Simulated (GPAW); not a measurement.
# Monolayer T-ZrS2, strain -3 %: surface electronic structure, part 2 of 2

Aim: the bands that angle-resolved photoemission would see on monolayer T-ZrS2, strain -3 %, and the vacuum level.

GPAW 26.7.0; DFT, PBEsol, PAW datasets of GPAW, plane waves, scalar-relativistic.

So far: Set-up; Relaxing the atoms.

## (2) Relaxing the atoms (continued)

The steps of the relaxation:

```
step  energy less that of the first step (eV)  largest force (eV/Å)
   1                                   0.0000                0.5028
   2                                  -0.0066                0.4021
   3                                  -0.0193                0.0452
   4                                  -0.0194                0.0116
```

The atoms that moved most (Å):

```
atom     dx     dy      dz  length
  S1  0.000  0.000   0.039   0.039
  S3  0.000  0.000  -0.039   0.039
```

The relaxed structure:

```xyz
3
Lattice="3.5211 0.0000 0.0000 -1.7606 3.0494 0.0000 0.0000 0.0000 17.9156" Properties=species:S:1:pos:R:3
S     0.0000    2.0329   10.4551
Zr    0.0000    0.0000    8.9578
S     1.7605    1.0165    7.4605
```

A gap read on the k-mesh alone can miss the band edges.

This step gave:

* free energy: -21.23 eV
* Fermi energy: -1.869 eV
* gap on the k-mesh: 0.6155 eV
* ionisation potential, upper face: 6.123 eV
* upper vacuum level less the lowest empty level (Kohn–Sham affinity): 5.508 eV
* ionisation potential, lower face: 6.123 eV

The relaxation ends 6.5 meV an atom lower, with a reported largest force of 0.012 eV/Å.

## (3) Bands by layer

The main run: bands along the zone's path, the DOS and the planar potential.

File run.py:

```python
import json
import numpy as np
from ase import Atoms
from ase.parallel import paropen
from gpaw import GPAW, PW, FermiDirac, Mixer, MixerDif, setup_paths

setup_paths.insert(0, '.')
atoms = Atoms(['S', 'Zr', 'S'],
              cell=[[3.521099, 0.0, 0.0], [-1.76055, 3.049361, 0.0], [0.0, 0.0, 17.91564]],
              scaled_positions=[[0.333334, 0.666667, 0.583576], [-0.0, -0.0, 0.5], [0.666666, 0.333333, 0.416424]],
              pbc=(True, True, True))
params = dict(mode=PW(420),
              xc='PBEsol',
              kpts={'size': (12, 12, 1), 'gamma': True},
              occupations=FermiDirac(0.02),
              nbands=-8,
              maxiter=200,
              txt='gs.txt',
              mixer=Mixer(0.05, 8, 80))
atoms.calc = calc = GPAW(**params)
atoms.get_potential_energy()
ef = calc.get_fermi_level()
nk, ns = len(calc.get_ibz_k_points()), calc.get_number_of_spins()
out = dict(free=atoms.get_potential_energy(force_consistent=True), ef=ef, nel=calc.get_number_of_electrons(), cell=atoms.cell[:], frac=atoms.get_scaled_positions(wrap=False),
           eig=[[calc.get_eigenvalues(k, s) for k in range(nk)] for s in range(ns)], forces=atoms.get_forces(apply_constraint=False))
out['v'] = calc.get_electrostatic_potential().mean(axis=(0, 1))
out['site_potential'] = calc.get_atomic_electrostatic_potentials()
dos = calc.dos(shift_fermi_level=False)
e = ef + np.arange(-30, 12, 0.05)
out['e'], out['dos'] = e - ef, dos.raw_dos(e, width=0.12)
kpts = [[0.333333, 0.333333, 0.0], [0.316667, 0.316667, 0.0], [0.3, 0.3, 0.0], [0.283333, 0.283333, 0.0], ..., [0.35, 0.3, 0.0]]  # list cut here
bands = calc.fixed_density(kpts=kpts, symmetry='off', txt='bands.txt', convergence={'bands': -2})
out['band_e'] = [[bands.get_eigenvalues(k, s) for k in range(len(kpts))] for s in range(ns)]
bands.write('bands.gpw', mode='all')
with paropen('out.json', 'w') as f:
    json.dump(out, f, default=lambda a: a.tolist())
```

Launch:

```sh
> gpaw-setup -f PBEsol S > setup.log
> gpaw-setup -f PBEsol Zr > setup.log
> OMP_NUM_THREADS=1 mpirun -n 2 gpaw python run.py > run.log
```

Numbers of over 12 decimals in the logs are rounded to 6 here.

The program printed:

```text
__  _  _
 | _ |_)|_||  |
 |__||  | ||/\| - 26.7.0

units:  Angstrom and eV
cores:  2
OpenMP: True

Versions:

Paths:
        _gpaw.cpython-312-x86_64-linux-gnu.so

Git-hashes:

OMP_NUM_THREADS: 1

Environment variables:
  GPAW_CPUPY:          False
  GPAW_DEBUG:          False
  GPAW_MPI_BACKEND:    cgpaw
  GPAW_MPI_OPTIONS:    None
  GPAW_NO_C_EXTENSION: False
  GPAW_NO_GPU_MPI:     False
  GPAW_TRACE:          False
  GPAW_USE_GPUS:       False

Input parameters:
  mode=PW(ecut=420.0),
  kpts=MonkhorstPack(size=(12, 12, 1), gamma=True),
  maxiter=200,
  mixer=Pulay(name='pulay', nmaxold=8, beta=0.05, weight=80, sigma=0.015, g_ss=None),
  nbands=-8,
  occupations=Occupations(name='fermi-dirac', width=0.02, fixmagmom=False),
  xc=XC(name='PBEsol')

Diagonalizing LCAO Hamiltonian
Converting LCAO to pw mode

         S

       Zr
            S

Atoms  # Å, Bohr magnetons
|   | symbol |        x |        y |         z |    initial magnetic moments |
|---|--------|----------|----------|-----------|-----------------------------|
| 0 |      S | 0.000001 | 2.032908 | 10.455138 | ( 0.0000,  0.0000,  0.0000) |
| 1 |     Zr | 0.000000 | 0.000000 |  8.957820 | ( 0.0000,  0.0000,  0.0000) |
| 2 |      S | 1.760548 | 1.016453 |  7.460502 | ( 0.0000,  0.0000,  0.0000) |

Unit cell  # Å
| periodic |         x |        y |         z |   lengths |     angles |
|----------|-----------|----------|-----------|-----------|------------|
|      yes |  3.521099 | 0.000000 |  0.000000 |  3.521099 |  90.000000 |
|      yes | -1.760550 | 3.049361 |  0.000000 |  3.521099 |  90.000000 |
|      yes |  0.000000 | 0.000000 | 17.915640 | 17.915640 | 120.000009 |

Number of symmetries: 2
Symmetry operations  # r_c * U_cc + t_c -> r_c
|   | kind |            matrix            |
|---|------|------------------------------|
| 0 |  E   |  1, 0, 0,  0, 1, 0,  0, 0, 1 |
| 1 |  i   | -1, 0, 0,  0,-1, 0,  0, 0,-1 |

BZ-sampling:
  Number of BZ points: 144
  Number of IBZ points: 74

  Monkhorst-Pack size: [12, 12, 1]
  Monkhorst-Pack shift: [0.041667, 0.041667, 0.0]

K-points  # in reciprocal-cell coordinates
|     |                                coordinates |     weight |
|-----|--------------------------------------------|------------|
|   0 | ( -0.00000000,  -0.00000000,   0.00000000) | 0.00694444 |
|   1 | ( -0.00000000,   0.08333333,   0.00000000) | 0.01388889 |
|   2 | ( -0.00000000,   0.16666667,   0.00000000) | 0.01388889 |
|   3 | ( -0.00000000,   0.25000000,   0.00000000) | 0.01388889 |
|   4 | ( -0.00000000,   0.33333333,   0.00000000) | 0.01388889 |
|   5 | ( -0.00000000,   0.41666667,   0.00000000) | 0.01388889 |
|   6 | ( -0.00000000,   0.50000000,   0.00000000) | 0.00694444 |
|   7 | (  0.08333333,  -0.41666667,   0.00000000) | 0.01388889 |
|   8 | (  0.08333333,  -0.33333333,   0.00000000) | 0.01388889 |
|   9 | (  0.08333333,  -0.25000000,   0.00000000) | 0.01388889 |
| ... |                                            |            |
|  73 | (  0.50000000,   0.50000000,   0.00000000) | 0.00694444 |

Plane wave coefficients: 3780
Cutoff: 420.0 eV

Spin-components: 1 (collinear spins)
Bands:           20
Projectors:      16
Spin-degeneracy: 2
Datatype:        complex128

  Storage: CPU
  Wave functions: 88_776_320 bytes (44_388_160 per core)
  Projectors: 102_092_768 bytes (51_046_384 per core)

Parallelization:
  kpt:    2
  domain: 1
  band:   1

Density:
  Valence electrons: 24.0
  Components: 1
  Grid points: [18 18 90]
  Charge: 0.0  # |e|

Potential:
  Grid points: [18 18 90]

species:
  S:
    name:    Sulfur
    Z:       16.0
    valence: 6
    core:    10
    charge:  0.0  # [|e|]
    compensation charges:
      type: gauss
      rc: 0.24  # [Å]
      lmax: 2
    cutoffs:
      filter: 1.77  # [Å]
      core: 1.66  # [Å]
    projectors
    | kind |    occ | energy [eV] | rcut [Å] |
    |------|--------|-------------|----------|
    |   3s |  2.000 |     -17.192 |    0.974 |
    |   3p |  4.000 |      -6.978 |    0.979 |
    |    s |        |      10.020 |    0.974 |
    |    p |        |      20.234 |    0.979 |
    |    d |        |       0.000 |    0.900 |

    Using partial waves for S as LCAO basis

  Zr:
    name:    Zirconium
    Z:       40.0
    valence: 12
    core:    28
    charge:  0.0  # [|e|]
    compensation charges:
      type: gauss
      rc: 0.40  # [Å]
      lmax: 2
    cutoffs:
      filter: 2.39  # [Å]
      core: 1.59  # [Å]
    projectors
    | kind |    occ | energy [eV] | rcut [Å] |
    |------|--------|-------------|----------|
    |   4s |  2.000 |     -54.429 |    1.323 |
    |   5s |  2.000 |      -4.463 |    1.323 |
    |   4p |  6.000 |     -32.434 |    1.334 |
    |   5p |  0.000 |      -1.454 |    1.334 |
    |   4d |  2.000 |      -3.613 |    1.244 |
    |    d |        |      23.598 |    1.244 |

    Using partial waves for Zr as LCAO basis

Reference energy: -119518.249540  # eV

eigensolver:
  PPCG
  Converge bands: occupied
  niter=2

density mixing:
  Pulay-Mixer
  Linear mixing parameters: 0.05
  Old densities: 8
  Fourier metric: weight=80, sigma=0.015

occupation numbers:
  Fermi-Dirac:
    width: 0.0200  # eV

poisson solver:
  ecut: 3360.0  # eV

xc functional:
  name: PBEsol with 2 nearest neighbor stencil

Initialization done in: 3.741 s

convergence criteria:
- Maximum [total energy] change in last 3 cyles: 0.0005 eV / valence electron
- Maximum integral of absolute [dens]ity change: 0.0001 electrons / valence electron
- Maximum integral of absolute [eigenst]ate change: 4e-08 eV^2 / valence electron
maximum number of iterations: 200

SCF iterations
|iter     |     time |      energy | eigst |  dens |
|---------|----------|-------------|-------|-------|
|iter:   1|          |  -21.889449 | +0.36 |       |
|iter:   2|          |  -21.788755 | -1.30 | -1.07 |
|iter:   3|          |  -21.292279 | -1.30 | -1.11 |
|iter:   4|          |  -21.262508 | -2.32 | -1.44 |
|iter:   5|          |  -21.251407 | -2.36 | -1.53 |
|iter:   6|          |  -21.265039 | -2.59 | -1.74 |
|iter:   7|          |  -21.250144 | -2.68 | -1.96 |
|iter:   8|          |  -21.250233 | -4.12 | -2.81 |
|iter:   9|          |  -21.250137c| -4.22 | -2.89 |
|iter:  10|          |  -21.250107c| -5.27 | -3.27 |
|iter:  11|          |  -21.250107c| -6.11 | -3.64 |
|iter:  12|          |  -21.250106c| -6.75 | -4.02c|
|iter:  13|          |  -21.250106c| -7.68c| -4.50c|

Converged in 13 steps
SCF loop duration: 53.702 s (4.131 s/step)
Energy contributions relative to reference atoms: (reference = -119518.249540)

Energy contributions:
  Kinetic:          23.970718
  Coulomb:         -26.081553
  Zero:              0.274576
  External:          0.000000
  Xc:              -19.413847
  Entropy:          -0.000000
  Spinorbit:         0.000000
  ----------------------------
  Free energy:     -21.250106
  Extrapolated:    -21.250106

dipole moment: (-6.429771, -11.136692, 0.000005)  # |e|*Ang

Fermi level: -1.872
Eigenvalues  # (at kpt = [-0.000, -0.000, 0.000])
| band index |      eig [eV] | occ [0-2] |
|------------|---------------|-----------|
|          0 |       -50.871 |     2.000 |
|        ... |               |           |
|          4 |       -15.031 |     2.000 |
|          5 |       -13.825 |     2.000 |
|          6 |        -6.482 |     2.000 |
|          7 |        -4.854 |     2.000 |
|          8 |        -4.854 |     2.000 |
|          9 |        -3.480 |     2.000 |
|         10 |        -2.181 |     2.000 |
|         11 |        -2.181 |     2.000 |
|         12 |        -0.618 |     0.000 |
|         13 |        -0.618 |     0.000 |
|         14 |        -0.003 |     0.000 |
|         15 |         2.973 |     0.000 |
|         16 |         2.973 |     0.000 |
|         17 |         3.297 |     0.000 |
|         18 |         3.657 |     0.000 |
|         19 |         4.244 |     0.000 |

Gap: 0.628 eV
Transition (v -> c):
  (s=0, k=0, n=11, [-0.00, -0.00, 0.00]) -> (s=0, k=67, n=12, [0.50, -0.00, 0.00])
Direct/indirect transitions are different
Direct gap: 1.563 eV
Transition at: (s=0, k=0, n=11, [-0.00, -0.00, 0.00])

Forces  # eV/Ang
|        x |        y |        z |
|----------|----------|----------|
| -0.00001 |  0.00001 |  0.01102 |  # S    0
|  0.00000 |  0.00000 |  0.00000 |  # Zr   1
|  0.00001 | -0.00001 | -0.01102 |  # S    2

Force computation time: 0.246  # s

timing:  # [seconds]
  Total:  97.333  # ━━━━━━━━━━━━━━━━━━━━━━━━━━━━━━━━━━━━━━━━━━━━━━━━━━━━━━━━━
  Init:    3.140  # ━━
  SCF:    53.702  # ━━━━━━━━━━━━━━━━━━━━━━━━━━━━━━━╸
  Forces:  0.246  #

Max RSS: 341.289  # MiB
```

The job ended after 99 s (2 MPI ranks of Intel Xeon at 2.80GHz (Skylake/Cascade Lake), shared host).

This step gave:

```yaml
free_energy: -21.25 eV
fermi_energy: -1.872 eV
gap_on_the_k_mesh: 0.6275 eV
ionisation_potential_upper_face: 6.131 eV
upper_vacuum_level_less_the_lowest_empty_level_kohn_sham_affinity: 5.504 eV
ionisation_potential_lower_face: 6.131 eV
```

A(k,E), total over k along the path and E. Zero: valence-band maximum.

Ten even steps from '0' (0.0 eV⁻¹) to '9' (4.4 eV⁻¹), each cell a mean:
```
003333467541014322300000000000
000332000000000010000133320000
033102320000000000045534346620
741000013100000025630000000157
346443100243334652000000000023
000234577776566200000000001300
000000000002431243200000022000
000000000000000000133333310000
000000000003630000000000000000
000000011254146420000000000000
000023324652124667675433300000
023210243101210120002344574320
974456531000000022000000013579
025762133446665335666777776520
332003733430002333443333433134
765664354210000234331000001367
000000000133333100003300014300
000000000000000000000033320000
000000000000000000000000000000
000000000000000000000000000000
000000000000000000000000000000
000000000000000000000000000000
```
Columns: k along the path (Å⁻¹) from 0 to 2.81; rows upwards: E (eV) from -7.39 to 4.90.

A(k,E), top over k along the path and E. Zero: valence-band maximum.

Ten even steps from '0' (0.00 eV⁻¹) to '9' (1.41 eV⁻¹), each cell a mean:
```
002222356441013322200000000000
000011000000000010000010000000
010000110000000000022100001200
420000012000000013310000000023
123322100132223321000000000011
000112344432222100000000000100
000000000000110122100000021000
000000000000000000022222200000
000000000003840000000000000000
000000011255156420000000000000
000034324652124667775443300000
023310243201210220002344574320
974357531000000023000000014579
025752133334443224555666665520
442003622320001222343344433144
755554343200000123321000001367
000000000022222100002300013300
000000000000000000000023210000
000000000000000000000000000000
000000000000000000000000000000
000000000000000000000000000000
000000000000000000000000000000
```
Columns: k along the path (Å⁻¹) from 0 to 2.81; rows upwards: E (eV) from -7.39 to 4.90.

A(k,E), middle over k along the path and E. Zero: valence-band maximum.

Values in eV⁻¹, 12 rows by 16 columns, each cell a mean:
```
0.05 0.42 0.59 0.38 0.58 0.36 0.08 0.23 0.34 0.30 0.08 0.21 0.54 0.39 0.09 0.04
0.85 0.59 0.42 0.50 0.23 0.02 0.01 0.02 0.04 0.46 0.94 0.98 0.87 0.93 1.16 0.94
0.75 0.80 0.76 0.55 0.64 0.47 0.26 0.39 0.73 0.42 0.05 0.02 0.02 0.02 0.16 0.54
0.02 0.02 0.06 0.25 0.35 0.67 1.05 0.85 0.42 0.33 0.24 0.05 0.03 0.25 0.20 0.02
0.01 0.01 0.01 0.01 0.01 0.03 0.11 0.07 0.02 0.02 0.10 0.26 0.27 0.07 0.01 0.01
0.01 0.01 0.09 0.11 0.20 0.29 0.11 0.23 0.30 0.25 0.22 0.12 0.09 0.04 0.01 0.01
0.41 0.26 0.17 0.30 0.17 0.04 0.11 0.06 0.10 0.05 0.06 0.19 0.24 0.30 0.26 0.45
0.21 0.42 0.46 0.30 0.35 0.63 0.60 0.59 0.47 0.45 0.48 0.47 0.54 0.50 0.43 0.21
0.33 0.33 0.35 0.51 0.59 0.37 0.28 0.33 0.42 0.51 0.37 0.15 0.03 0.07 0.23 0.34
0.01 0.01 0.01 0.01 0.01 0.03 0.11 0.06 0.02 0.01 0.02 0.19 0.19 0.19 0.09 0.01
0.00 0.00 0.00 0.00 0.00 0.00 0.00 0.00 0.00 0.00 0.00 0.00 0.00 0.00 0.00 0.00
0.00 0.00 0.00 0.00 0.00 0.00 0.00 0.00 0.00 0.00 0.00 0.00 0.00 0.00 0.00 0.00
```
Columns: k along the path (Å⁻¹) from 0 to 2.81; rows upwards: E (eV) from -7.39 to 4.90.

Peaks of A(k,E) at the labelled points: for each region the eleven nearest the zero at most, each over 6 % of that point's highest, and the highest may be left out; weight and spread sum the levels within three half widths or 0.3 eV, so near peaks share levels. Peaks of the spectral function, the first 40 of 62 rows:

| point | weight on | E (eV) | A (1/eV) | weight near the peak | rms spread of levels (eV) |
| --- | --- | --- | --- | --- | --- |
| K | total | -3.67 | 13.12 | 3 | 0.091 |
| K | total | -3.47 | 7.102 | 3 | 0.091 |
| K | total | -2.19 | 12.95 | 3 | 0.129 |
| K | total | -1.91 | 6.648 | 3 | 0.129 |
| K | total | 2.57 | 6.36 | 1 | 0 |
| K | total | 3.03 | 12.38 | 2 | 0 |
| K | top | -3.67 | 3.997 | 0.968 | 0.093 |
| K | top | -3.47 | 2.526 | 0.968 | 0.093 |
| K | top | -2.19 | 3.658 | 0.975 | 0.136 |
| K | top | -1.91 | 2.704 | 0.975 | 0.136 |
| K | top | 2.57 | 0.647 | 0.1 | 0 |
| K | top | 3.03 | 2.126 | 0.344 | 0 |
| K | middle | -3.67 | 2.289 | 0.433 | 0.074 |
| K | middle | -3.47 | 0.637 | 0.433 | 0.074 |
| K | middle | -2.19 | 3.825 | 0.634 | 0.062 |
| K | middle | 2.57 | 3.572 | 0.563 | 0 |
| K | middle | 3.03 | 6.303 | 1.018 | 0 |
| Γ | total | -4.31 | 6.14 | 1 | 0 |
| Γ | total | -2.67 | 12.73 | 2 | 0 |
| Γ | total | -1.29 | 6.245 | 1 | 0 |
| Γ | total | 0.01 | 12.39 | 2 | 0 |
| Γ | total | 1.57 | 12.62 | 2 | 0 |
| Γ | total | 2.17 | 6.253 | 1 | 0 |
| Γ | top | -4.31 | 1.515 | 0.247 | 0 |
| Γ | top | -2.67 | 2.754 | 0.432 | 0 |
| Γ | top | -1.29 | 1.858 | 0.298 | 0 |
| Γ | top | 0.01 | 4.803 | 0.776 | 0 |
| Γ | top | 1.57 | 1.26 | 0.198 | 0 |
| Γ | top | 2.17 | 1.708 | 0.275 | 0 |
| Γ | middle | -4.31 | 2.451 | 0.399 | 0 |
| Γ | middle | -2.67 | 4.465 | 0.702 | 0 |
| Γ | middle | -1.29 | 1.132 | 0.181 | 0 |
| Γ | middle | 0.01 | 0.65 | 0.103 | 0 |
| Γ | middle | 1.57 | 6.971 | 1.109 | 0 |
| Γ | middle | 2.17 | 1.31 | 0.205 | 0 |
| M | total | -4.79 | 6.196 | 1 | 0 |
| M | total | -3.17 | 6.418 | 1 | 0 |
| M | total | -2.77 | 7.058 | 2 | 0.08 |
| M | total | -2.61 | 7.01 | 2 | 0.08 |
| M | total | -1.47 | 6.24 | 1 | 0 |

From the valence-band maximum. Table of planar mean, electrostatic potential by z:

| z (Å) | planar mean, electrostatic potential (eV) |
| --- | --- |
| 0.0 | 6.13 |
| 0.5 | 6.13 |
| 1.0 | 6.13 |
| 1.5 | 6.13 |
| 2.0 | 6.13 |
| 2.5 | 6.13 |
| 3.0 | 6.13 |
| 3.5 | 6.13 |
| 4.0 | 6.13 |
| 4.5 | 6.13 |
| 5.0 | 6.12 |
| 5.5 | 6.05 |
| 6.0 | 5.74 |
| 6.5 | 4.13 |
| 7.0 | -2.97 |
| 7.5 | -14.1 |
| 8.0 | -6.01 |
| 8.5 | -10.6 |
| 9.0 | -18.1 |
| 9.5 | -8.83 |
| 10.0 | -6.93 |
| 10.5 | -13.8 |
| 11.0 | -1.06 |
| 11.5 | 4.60 |
| 12.0 | 5.83 |
| 12.5 | 6.07 |
| 13.0 | 6.12 |
| 13.5 | 6.13 |
| 14.0 | 6.13 |
| 14.5 | 6.13 |
| 15.0 | 6.13 |
| 15.5 | 6.13 |
| 16.0 | 6.13 |
| 16.5 | 6.13 |
| 17.0 | 6.13 |
| 17.5 | 6.13 |

The DOS has structure finer than the step of the table below, so its rows give means over 0.5 eV, whole bins alone (the curve runs from -14.1 to 5.51 eV). Peaks (eV: height): -11.69: 6.52, -3.49: 4.57, -2.59: 7.56, -1.39: 4.77, 3.51: 3.46, 3.91: 3.44, 5.01: 3.06.

Table of DOS by E, zero at the valence-band maximum; means over each step:

E (eV), DOS (states/eV/cell) and a bar:
```
    -13.5       0.00 
    -13.0       0.13 #
    -12.5       0.71 ####
    -12.0       2.48 #############
    -11.5       4.33 #######################
    -11.0       0.35 ##
    -10.5       0.00 
    -10.0       0.00 
     -9.5       0.00 
     -9.0       0.00 
     -8.5       0.00 
     -8.0       0.00 
     -7.5       0.00 
     -7.0       0.00 
     -6.5       0.00 
     -6.0       0.00 
     -5.5       0.00 
     -5.0       0.11 #
     -4.5       1.07 ######
     -4.0       2.15 ############
     -3.5       4.00 ######################
     -3.0       2.29 ############
     -2.5       5.53 ##############################
     -2.0       2.01 ###########
     -1.5       2.97 ################
     -1.0       2.75 ###############
     -0.5       0.98 #####
      0.0       0.14 #
      0.5       0.22 #
      1.0       1.11 ######
      1.5       1.68 #########
      2.0       1.53 ########
      2.5       1.70 #########
      3.0       1.93 ##########
      3.5       2.11 ###########
      4.0       1.71 #########
      4.5       1.62 #########
      5.0       2.77 ###############
```

Electrostatic potential energy averaged over the atom's compensation charge by atom:

| atom | electrostatic potential energy averaged over the atom's compensation charge (eV) |
| --- | --- |
| S1 | -188 |
| Zr2 | -101 |
| S3 | -188 |

States with weight above 0.08 nearest the zero at K of the zone, within the window kept, -4.8 to 4.9 eV (levels that the program groups as degenerate share a row):

```csv
E (eV),"weight, total","weight, top","weight, middle"
-3.67,2.00,0.61,0.35
-3.48,1.00,0.36,0.08
-2.19,2.00,0.56,0.60
-1.92,1.00,0.41,0.03
2.58,1.00,0.10,0.56
3.04,2.00,0.34,1.02
```

States with weight above 0.08 nearest the zero at Γ of the zone, within the window kept, -4.8 to 4.9 eV (levels that the program groups as degenerate share a row):

```csv
E (eV),"weight, total","weight, top","weight, middle"
-4.30,1.00,0.25,0.40
-2.67,2.00,0.43,0.70
-1.30,1.00,0.30,0.18
0.00,2.00,0.78,0.10
1.56,2.00,0.20,1.11
2.18,1.00,0.28,0.20
```

States with weight above 0.08 nearest the zero at M of the zone, within the window kept, -4.8 to 4.9 eV (levels that the program groups as degenerate share a row):

```
E (eV)  weight, total  weight, top  weight, middle
 -4.78           1.00         0.29            0.21
 -3.17           1.00         0.37            0.10
 -2.77           1.00         0.28            0.30
 -2.61           1.00         0.28            0.18
 -1.48           1.00         0.31            0.22
 -0.95           1.00         0.37            0.08
  0.63           1.00         0.23            0.32
  3.67           1.00         0.02            0.84
  4.14           1.00         0.07            0.65
```

The largest force component on a free atom is 0.011 eV/Å, so the atoms are at rest for these settings too.

## (4) What came out

| Property | Result |
| --- | --- |
| ionisation potential | 6.13 eV |
| electron affinity (Kohn–Sham) | 5.50 eV |

The valence top of monolayer T-ZrS2, strain -3 % lies 6.13 eV below the vacuum and the lowest empty level 5.50 eV. The gap on the path is indirect, from Γ to M. The strain counts from the parent's lattice, not from this functional's own. The affinity uses the Kohn–Sham gap, which is too small, so the true affinity is lower and the true ionisation potential usually higher.

[Logs are printed without paths, hosts, clocks, repeated set-up lines and the standing remarks that a program may print on its own settings, such as how far it seeks lower states.]

[Hosts, paths, dates, database ids (printed as entryN), source tags and the programs' standing remarks are cut or masked in the printed files.]

[Maps of the electrostatic potential energy from the unnamed code leave out the sawtooth potential of an applied field or a dipole correction, so their vacuum need not be flat; work functions include it.]
